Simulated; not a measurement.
# Charge state 0 of O_i (8-fold void) in Li2O (Fm-3m), part 2 of 2

Aim: the structure, spin and electronic states of O_i (8-fold void) in Li2O (Fm-3m) with charge 0. The model is a cell of 81 host atoms with 1 O put in.

Plane-wave PAW DFT, PBEsol; relaxation and single points of a defect supercell.

So far: Starting point; Relaxing the atoms, PBEsol.

## (2) Relaxing the atoms, PBEsol (continued)

Level of this step: plane-wave PAW DFT, PBEsol; relaxation of all atoms of a defect supercell; PAW set soft_1.

The steps of the relaxation:

| step | energy less that of the first step (eV) | largest force component (eV/Å) |
| --- | --- | --- |
| 1 | 0.0000 | 2.1785 |
| 2 | -1.0511 | 1.1302 |
| 3 | -1.2217 | 1.1896 |
| 4 | -1.5624 | 0.1542 |
| 5 | -1.3895 | 0.3583 |
| 6 | -1.5731 | 0.0997 |
| 7 | -1.5890 | 0.0732 |
| 8 | -1.5050 | 0.4095 |
| 9 | -1.5966 | 0.0643 |
| 10 | -1.6008 | 0.0907 |
| 11 | -1.6020 | 0.0567 |
| 12 | -1.6054 | 0.0118 |
| 13 | -1.6054 | 0.0117 |

Relaxation steps 5, 8 were tried and not accepted.

The atoms that moved most (Å, from the sites as typed, ahead of the random displacement, the mean shift of all atoms taken out):

| atom | dx | dy | dz | length |
| --- | --- | --- | --- | --- |
| O3 | 0.238 | -0.007 | -0.007 | 0.238 |
| O54 | -0.238 | 0.007 | 0.007 | 0.238 |
| O48 | -0.008 | 0.086 | -0.001 | 0.086 |
| O21 | 0.008 | 0.001 | -0.086 | 0.086 |
| O36 | -0.008 | -0.001 | 0.085 | 0.086 |
| O9 | 0.008 | -0.085 | 0.001 | 0.086 |
| Li26 | -0.028 | 0.040 | 0.039 | 0.062 |
| Li25 | 0.028 | -0.040 | -0.039 | 0.062 |

The largest force component ends at 0.0117 eV/Å, within the tolerance of 0.02 eV/Å. The energy fell by 1.61 eV, counted from the randomly displaced start.

Neighbours of O82 at the end:

| atom | distance (Å) |
| --- | --- |
| Li26 | 1.954 |
| Li25 | 1.954 |
| Li20 | 1.970 |
| Li22 | 1.970 |
| Li16 | 1.971 |
| Li8 | 1.971 |
| Li53 | 1.984 |
| Li79 | 1.984 |

## (3) Single point

Defect states can disperse in a cell of this size, so the energy is taken again at a 2×2×2 shifted mesh, on the relaxed structure. This run also reports how far each state near the gap is spread, and the spin density at the nuclei.

The sampling is now a 2×2×2 shifted mesh.

q0_M2.point/input.yaml reads:

```yaml
crystal:
  checkpoint: "../q0_M2.relax.run"
  host: checkpoint
basis:
  ecutwfc: 420
  xc_grid: 2
hamiltonian:
  xc: pbesol
  pseudopotentials: { kind: paw, paw: { folder: soft_1 }, xc_functional: pbe }
kpoints:
  mp_grid: { grid: [2, 2, 2], shift: [0.5, 0.5, 0.5] }
magnetization:
  spin_polarized: true
  initial_magnetization: 2
  spin_locking: { lock_magnetization: hard }
scf:
  occupations: { method: fermi_dirac, width: 0.01 }
  max_iter: 60
output:
  forces: true
  eigenvalues: true
  charged_corrections:
    epsilon: 2.94
    static_epsilon: 7.44
    defect_position: [0.166667, 0.833333, 0.833333]
  eigenstates: { localisation: true }
  populations: true
  efg: {}
  band_densities: [{ bands: [v1, v1] }, { bands: [c1, c1] }]
  write_density: true
  write_potential: true
  volumetric_format: npy
  elf: true
checkpoint:
  read: "../q0_M2.relax.run"
  write: "../q0_M2.point.run"
  compress: false
  write_wavefunctions: false
  write_every: 100000
```

The run is started by

```console
> dft run input.yaml --threads 4 --pin off --max-ram 7536MiB --backend cpu --events-out ev --progress --plain --runs-dir out
```

Numbers of over 12 decimals in the logs are rounded to 6 here.

The program printed:

```text
[...]
crystal.checkpoint: the structure is that of <dir>, a `relax` run, at its step 13: its result, under pbesol at a charge of 0 e; 82 atoms read, 0 with a starting moment; crystal.structure_sha256 for this input is
[...]
Crystal: 82 atoms, lattice volume = 647.690 Å³
Basis set: ecut = 420 eV, 12627 PW (Γ), exchange–correlation on 144×144×144 points (8 copies of the dense FFT grid, shifted against one another)
Bands: 248, of which v1, the nominal top of the filled ones, is band 165 counted from 1 (164 counted from 0)
Symmetry: 1 space group operations
[...]
k-points: 4 of 8 (time reversal used)
[...]
Starting moments: Σ|m| = 2 μB on 82 of 82 sites; this step starts from the density that it was given
[...]
SCF iter   8: F=-26742.833965 eV  HF=-26742.833965 eV  |F-HF|=1.20e-8  |Δ(HF+E_count)|=   2.74e-8  Δρ=1.51e-6 (↑7.37e-7 ↓1.51e-6)  dr2=2.08e-8  dr2_m=3.15e-9  M=2.000 μB ∫|m|=2.174 μB  ethr=2.69e-11  ⟨swp⟩=6.0  Hψ=7424  notcnv=0
SCF 1 converged in 8 iterations: F = -26742.833965 eV  dr2 = 2.08e-8
[...]
SCF converged after 8 iterations
Stability checked in part: among states of this total moment the steps that led to this state did not find it unstable. No probe was made; neither looks for a lower state of another moment (fixed_total_moment; see scf.lower_state_search)
Magnetization: 2.0000 μB (166.0000 up, 164.0000 down)
Absolute magnetization: 2.1711 μB (∫|ρ↑−ρ↓|, with the PAW one-centre terms)
[...]
Per-site moments (μB) at R_I (Å): [(-2.3897168802073578e-5, 0.814608), (0.000124264, 0.779061), (0.00732855, 0.775232), [... 79 left out ...]
Free energy (F): -26742.833965 eV
[...]
Internal energy: -26742.833965 eV  (E = F + TS)
E sigma→0 (E₀):  -26742.833965 eV
Entropy (-TS):   -0.000000 eV (-0.000 meV/atom)
Fermi energy:    3.859230 (↑ 5.898764, ↓ 3.859230) eV
[...]
--- Forces (eV/Å), atoms counted from 1 ---
  atom   1  Li     0.00719027     0.01038848     0.00934528
  atom   2  Li    -0.00787488    -0.01383613    -0.01517580
  [... 5 atoms left out ...]
  atom   8  Li    -0.00688802    -0.01461014    -0.02016750
  [... 7 atoms left out ...]
  atom  16  Li     0.00673347     0.01441009     0.02069381
  [... 3 atoms left out ...]
  atom  20  Li    -0.00385098    -0.01878286    -0.01245584
  [... 1 atom left out ...]
  atom  22  Li     0.00390307     0.01867714     0.01335258
  [... 2 atoms left out ...]
  atom  25  Li     0.02576395     0.03269870     0.02747602
  atom  26  Li    -0.02583109    -0.03247670    -0.02876394
  [... 9 atoms left out ...]
  atom  36  O      0.02938298     0.00681466     0.00036336
  [... 16 atoms left out ...]
  atom  53  Li     0.00496389    -0.03413187    -0.03317456
  [... 25 atoms left out ...]
  atom  79  Li    -0.00410829     0.03441918     0.03264925
  [... 2 atoms left out ...]
  atom  82  O      0.00229554    -0.00008037     0.00020861
  max |Σ_I F_I| component: 5.34e-5 eV/Å
--- PAW observables at the nuclei: V_zz in 10²¹ V/m², potentials from the cell's mean, atoms counted from 1 ---
  [... 14 lines on atoms farther from the defect left out ...]
  atom   8  Li V_zz =    -0.148655   η = 0.7802   by run symmetry: allowed
            electrostatic potential = -166.722606 V   contact ρ = 93.186622 e/Å³   contact ρ_s (e/Å³): all electrons -0.028256, valence -0.027769
  [... 14 lines on atoms farther from the defect left out ...]
  atom  16  Li V_zz =    -0.148971   η = 0.7768   by run symmetry: allowed
[...]
atom  20  Li V_zz =    -0.148827   η = 0.7706   by run symmetry: allowed
[...]
atom  22  Li V_zz =    -0.148794   η = 0.7727   by run symmetry: allowed
[...]
atom  25  Li V_zz =    -0.152558   η = 0.7493   by run symmetry: allowed
[...]
atom  26  Li V_zz =    -0.152567   η = 0.7514   by run symmetry: allowed
[...]
atom  36  O  V_zz =    +4.701681   η = 0.0266   by run symmetry: allowed
[...]
atom  53  Li V_zz =    -0.145192   η = 0.7684   by run symmetry: allowed
[...]
atom  79  Li V_zz =    -0.144898   η = 0.7657   by run symmetry: allowed
[...]
atom  82  O  V_zz =   -15.049337   η = 0.0011   by run symmetry: allowed
[...]
--- Band table (eV; the first three rows and the last of 8) ---
[...]
[... further k-points left out ...]
--- Löwdin populations: 82 sites ---
  site symbol       q [e]    m [muB]
     0     Li      2.2826    -0.0001
     1     Li      2.2816    -0.0001
  [... 5 atoms left out ...]
     7     Li      2.2757    -0.0045
  [... 7 atoms left out ...]
    15     Li      2.2757    -0.0045
  [... 3 atoms left out ...]
    19     Li      2.2757    -0.0045
  [... 1 atom left out ...]
    21     Li      2.2757    -0.0045
  [... 2 atoms left out ...]
    24     Li      2.2760    -0.0045
    25     Li      2.2760    -0.0045
  [... 9 atoms left out ...]
    35      O      7.1419     0.2514
  [... 16 atoms left out ...]
    52     Li      2.2755    -0.0046
  [... 25 atoms left out ...]
    78     Li      2.2755    -0.0046
  [... 2 atoms left out ...]
    81      O      6.7651     0.9376
  spilling = 0.012955 (of n_electrons = 330.000000)
--- Band densities, each state counted as filled ---
  window                                       electrons  max residual (eV)  cut levels
  bands: [v1, v1]                    1.000000 + 1.000000             1.2e-4           0
  bands: [c1, c1]                    1.000000 + 1.000000             1.3e-4           0
```

It took 2.1 min on 4 threads of Arm Neoverse V2, shared host; peak memory 3.4 GiB; 7.7 min of CPU time.

The column dr2 measures how far the density is from self-consistency, as an energy; F and HF (Harris–Foulkes) agree once it is small.

Under PBEsol at a 2×2×2 shifted mesh the largest force component on this structure is 0.03 eV/Å.

From eigenstates.tsv, first k-point; energies on the run's zero. The participation number counts the atoms that a state is spread over, of 82; bands count from 0.

| spin | band | energy (eV) | occupation | participation | largest share on | share |
| --- | --- | --- | --- | --- | --- | --- |
| down | 158 | 2.815 | 1.00 | 28.1 | O54 | 0.08 |
| down | 159 | 2.839 | 1.00 | 23.6 | O3 | 0.11 |
| down | 160 | 2.843 | 1.00 | 20.7 | O54 | 0.11 |
| down | 161 | 3.000 | 1.00 | 33.8 | O6 | 0.04 |
| down | 162 | 3.014 | 1.00 | 31.9 | O3 | 0.06 |
| down | 163 | 3.688 | 1.00 | 4.9 | O82 | 0.30 |
| down | 164 | 3.991 | 0.00 | 4.8 | O82 | 0.41 |
| down | 165 | 4.024 | 0.00 | 4.8 | O82 | 0.40 |
| down | 166 | 8.601 | 0.00 | 72.6 | Li29 | 0.02 |
| down | 167 | 8.662 | 0.00 | 75.8 | Li8 | 0.02 |
| down | 168 | 8.714 | 0.00 | 76.2 | Li2 | 0.02 |
| up | 160 | 2.821 | 1.00 | 22.3 | O54 | 0.10 |
| up | 161 | 2.907 | 1.00 | 17.4 | O82 | 0.15 |
| up | 162 | 2.911 | 1.00 | 15.4 | O82 | 0.18 |
| up | 163 | 2.968 | 1.00 | 33.1 | O6 | 0.05 |
| up | 164 | 3.011 | 1.00 | 33.5 | O82 | 0.05 |
| up | 165 | 3.459 | 1.00 | 5.2 | O54 | 0.27 |
| up | 166 | 8.595 | 0.00 | 72.7 | Li29 | 0.02 |
| up | 167 | 8.648 | 0.00 | 75.8 | Li8 | 0.02 |
| up | 168 | 8.712 | 0.00 | 76.1 | Li2 | 0.02 |
| up | 169 | 8.821 | 0.00 | 74.9 | Li29 | 0.02 |
| up | 170 | 9.171 | 0.00 | 77.8 | Li8 | 0.02 |

Under PBEsol at the first k-point of a 2×2×2 shifted mesh, the highest filled state is spin down, spread over 5 of 82 atoms, and the lowest empty one, 0.30 eV above it, is spin down, spread over 5 of 82 atoms.

Valence electrons by atom (Löwdin), nearest atoms first, with the excess over far atoms of the same element, which can also hold differences between inequivalent host sites (the log counts sites from 0):

| atom | distance from the centre (Å) | electrons | excess |
| --- | --- | --- | --- |
| O82 | 0.00 | 6.765 | -0.506 |
| Li26 | 1.95 | 2.276 | -0.006 |
| Li25 | 1.95 | 2.276 | -0.006 |
| Li22 | 1.97 | 2.276 | -0.007 |
| Li8 | 1.97 | 2.276 | -0.007 |
| Li16 | 1.97 | 2.276 | -0.007 |
| Li20 | 1.97 | 2.276 | -0.007 |
| Li53 | 1.98 | 2.276 | -0.007 |

The largest moments in the atoms' spheres: O82 0.83, O48 0.22, O9 0.22, O21 0.22, O36 0.22, O75 0.01 μB.

Isotropic hyperfine couplings from the contact spin densities (Fermi contact term with core polarisation, no dipolar part), the largest:

| atom | isotope | distance from the centre (Å) | contact spin density (e/Å³) | A (MHz) |
| --- | --- | --- | --- | --- |
| O21 | 17O | 2.38 | 0.362 | -16.3 |
| O48 | 17O | 2.38 | 0.362 | -16.3 |
| O36 | 17O | 2.37 | 0.362 | -16.3 |
| O9 | 17O | 2.37 | 0.362 | -16.3 |
| O82 | 17O | 0.00 | 0.255 | -11.5 |
| Li79 | 7Li | 1.99 | -0.0285 | -3.7 |
| Li53 | 7Li | 1.98 | -0.0285 | -3.7 |
| Li20 | 7Li | 1.97 | -0.0283 | -3.6 |
| Li22 | 7Li | 1.97 | -0.0283 | -3.6 |
| Li16 | 7Li | 1.97 | -0.0283 | -3.6 |

Spin density in the ac plane at fractional y = 0.833, through the centre, with atoms of O within 0.45 Å of it.

Values in units of 1e-1 e/Å³, 13 rows by 16 columns, each cell a mean:
```
0.0 0.2 0.2 0.0 0.0 0.0 0.0 0.0 0.0 0.0 0.0 0.0 0.0 0.0 0.0 0.0
0.1 2.1 6.7 3.5 0.2 0.0 0.0 0.0 0.0 0.0 0.0 0.0 0.0 0.0 0.0 0.0
0.0 0.8 6.2 6.2 0.9 0.0 0.0 0.0 0.0 0.0 0.0 0.0 0.0 0.0 0.0 0.0
0.0 0.0 0.1 0.3 0.2 0.0 0.0 0.0 0.0 0.0 0.0 0.0 0.0 0.0 0.0 0.0
0.0 0.0 0.0 0.0 0.0 0.0 0.0 0.0 0.0 0.0 0.0 0.0 0.0 0.0 0.0 0.0
0.0 0.0 0.0 0.0 0.0 0.0 0.0 0.0 0.0 0.0 0.0 0.0 0.0 0.0 0.0 0.0
0.0 0.0 0.0 0.0 0.0 0.0 0.0 0.0 0.0 0.0 0.0 0.0 0.0 0.0 0.0 0.0
0.0 0.0 0.0 0.0 0.0 0.0 0.0 0.0 0.0 0.0 0.0 0.0 0.0 0.0 0.0 0.0
0.0 0.0 0.0 0.0 0.0 0.0 0.0 0.0 0.0 0.0 0.0 0.0 0.0 0.0 0.0 0.0
0.0 0.0 0.0 0.0 0.0 0.0 0.0 0.0 0.0 0.0 0.0 0.0 0.0 0.0 0.0 0.0
0.0 0.0 0.0 0.0 0.0 0.0 0.0 0.0 0.0 0.0 0.0 0.0 0.0 0.0 0.0 0.0
0.0 0.0 0.0 0.0 0.0 0.0 0.0 0.0 0.0 0.0 0.0 0.0 0.0 0.0 0.0 0.0
0.0 0.0 0.0 0.0 0.0 0.0 0.0 0.0 0.0 0.0 0.0 0.0 0.0 0.0 0.0 0.0
```
Columns run along a (9.7 Å), rows up along c (9.7 Å). Atoms in or near the plane, at fractional coordinates: O at (0.17, 0.83).

Valence density in the ac plane at fractional y = 0.833, through the centre, with atoms of O within 0.45 Å of it. It is the smooth field of the valence electrons, not physical close to the nuclei.

Values in e/Å³, 13 rows by 16 columns, each cell a mean:
```
0.1 0.4 0.4 0.2 0.2 0.1 0.1 0.1 0.1 0.2 0.1 0.1 0.1 0.1 0.1 0.1
0.2 1.2 4.4 1.8 0.2 0.1 0.1 0.0 0.0 0.1 0.1 0.1 0.0 0.0 0.1 0.1
0.1 0.5 3.4 3.6 0.5 0.1 0.1 0.0 0.0 0.0 0.1 0.1 0.1 0.0 0.0 0.1
0.1 0.2 0.3 0.5 0.3 0.1 0.2 0.1 0.1 0.1 0.1 0.2 0.1 0.1 0.1 0.1
0.1 0.1 0.1 0.1 0.2 0.1 0.1 0.1 0.1 0.2 0.1 0.1 0.1 0.1 0.1 0.1
0.1 0.0 0.0 0.1 0.1 0.1 0.1 0.0 0.1 0.1 0.1 0.1 0.0 0.0 0.1 0.1
0.1 0.1 0.0 0.0 0.1 0.1 0.1 0.0 0.0 0.1 0.1 0.1 0.0 0.0 0.0 0.1
0.2 0.2 0.1 0.0 0.1 0.1 0.2 0.1 0.0 0.1 0.1 0.2 0.1 0.1 0.1 0.1
0.1 0.1 0.1 0.1 0.1 0.1 0.1 0.1 0.1 0.1 0.1 0.1 0.1 0.1 0.1 0.1
0.1 0.1 0.1 0.1 0.2 0.1 0.1 0.1 0.1 0.1 0.1 0.1 0.1 0.1 0.1 0.2
0.1 0.0 0.0 0.0 0.1 0.1 0.1 0.0 0.0 0.1 0.1 0.1 0.0 0.0 0.0 0.1
0.1 0.1 0.0 0.0 0.1 0.1 0.1 0.1 0.0 0.1 0.1 0.1 0.1 0.0 0.0 0.1
0.1 0.2 0.1 0.1 0.1 0.1 0.2 0.1 0.1 0.1 0.1 0.2 0.1 0.1 0.1 0.1
```
Columns run along a (9.7 Å), rows up along c (9.7 Å). Atoms in or near the plane, at fractional coordinates: O at (0.17, 0.83).

ELF in the ac plane at fractional y = 0.833, through the centre, with atoms of O within 0.45 Å of it. It is the smooth field of the valence electrons, not physical close to the nuclei.

Ten even steps from '_' (0.03) to '@' (0.83), each cell a mean:
```
__..::::..____________________________________________
__==%%@@%%==__________________________________________
__==@@@@@@@@==________________________________________
__::##%%++##%%==______________________________________
____==%%%%##@@**..____________________________________
______==%%@@@@##..____________________________________
________--++**==..____________________________________
______________________________________________________
______________________________________________________
______________________________________________________
______________________________________________________
______________________________________________________
______________________________________________________
______________________________________________________
______________________________________________________
______________________________________________________
______________________________________________________
______________________________________________________
______________________________________________________
______________________________________________________
______________________________________________________
______________________________________________________
______________________________________________________
______________________________________________________
```
Columns run along a (9.7 Å), rows up along c (9.7 Å). Atoms in or near the plane, at fractional coordinates: O at (0.17, 0.83).

From the caveats of place-levels on the PBEsol run of this state at a 2×2×2 shifted mesh, each cut to its opening words:

- charge 0 (2 μB): its displacements don't fall off away from the defect: farther atoms stand 0.011 Å off the host's places

## (4) Summary of results

```json
{
 "charge": "0",
 "total moment": "2.00 μB, locked in the input",
 "energy gained in the first finished relaxation of this state as set up": "1.61 eV, from the start as set up",
 "largest displacement from the places given at the start": "0.24 Å",
 "neighbours of O82": "Li 1.95, Li 1.95, Li 1.97, Li 1.97, Li 1.97, Li 1.97, Li 1.98, Li 1.98 Å",
 "highest filled state at the first k-point": "spin down, spread over 5 of 82 atoms",
 "lowest empty state at the first k-point": "0.30 eV above it, spin down, spread over 5 of 82 atoms",
 "largest moment in an atom's sphere": "0.83 μB on O82",
 "largest contact hyperfine coupling": "-16.3 MHz (17O, O21)"
}
```

At charge 0 the cell relaxes by 1.61 eV from its start (a figure that depends in part on that start) in its first finished relaxation; after the last one (PBEsol) atoms stand up to 0.24 Å from the places given at the start; at the first k-point the highest filled state is spread over 5 of 82 atoms and the lowest empty one lies 0.30 eV above it. place-levels (PBEsol) holds charge 0 at 2 μB (lowest) and 0 μB (0.43 eV over the lowest), and puts (+1/0) at 0.08 eV and (0/−1) at 1.27 eV above the valence top, with a gap of 4.88 eV. The energy fell by 1.605 eV from the randomly displaced start; against the sites as typed, O3 ends farthest off, by 0.24 Å, once the mean shift is taken out. What this leaves open: PBEsol makes the gap too small and tends to spread out bound carriers.

[Logs are printed without paths, hosts, clocks, repeated set-up lines and the standing remarks that a program may print on its own settings, such as how far it seeks lower states.]

[Hosts, paths, dates, database ids (printed as entryN), source tags and the programs' standing remarks are cut or masked in the printed files.]

[A defect's name tells the site on which it was built; relaxed atoms can leave that site.]

[For some hosts the program warned that the k-mesh of the response run may be too coarse for force constants and the static dielectric constant; such warnings are not shown here.]
